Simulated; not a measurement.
GaAs (F-43m), computed twice by G0W0.

```
Ga As
1.0
     0.00000    2.82685    2.82685
     2.82685    0.00000    2.82685
     2.82685    2.82685    0.00000
Ga As
1 1
Direct
  0.00000 0.00000 0.00000
  0.25000 0.25000 0.25000
```

The cell and positions come from the Crystallography Open Database and are kept as given unless a step says otherwise.

The first (start PBE, 6×6×6 mesh, 533 empty bands, screening to 100 eV, PAW set soft_1 files; 1 × NVIDIA H100 80GB HBM3 (shared by 6 runs) with 3 threads of AMD EPYC 7R13 (Zen 3), shared host) gave, on its mesh: starting gap 0.52 eV, G0W0 gap 1.20 eV, RPA ε∞ (mean) 50.17, 30 s.

**Question.** The second changes files from PAW set soft_1 to hard PAW and empty bands from 533 to 102. What does it give?

It gave: starting gap 0.52 eV, G0W0 gap 1.31 eV, RPA ε∞ (mean) 49.68, 22 s. The G0W0 gap moves by +0.11 eV, +0.002 eV from the start and +0.11 eV from the correction. Σc changes by +0.10 eV at the valence top and +0.21 eV at the conduction bottom, and Σx − Vxc between them by −0.0001 eV.

Limits: not at the basis limit; mesh may overstate the screening; no spin-orbit coupling; coarse k mesh.

[Paths, hosts, dates, memory and timing lines, banners, echoed tables and standing remarks are left out of the program output.]

[Logs are printed without paths, hosts, clocks, repeated set-up lines and the standing remarks that a program may print on its own settings, such as how far it seeks lower states.]

[Runs of the session that timed out or met a known fault of the program may be left out.]

[Cells called generated may have been cut or substituted from an entry of the Crystallography Open Database or the Materials Project.]

[Hosts, paths, dates, database ids (printed as entryN), source tags and the programs' standing remarks are cut or masked in the printed files.]
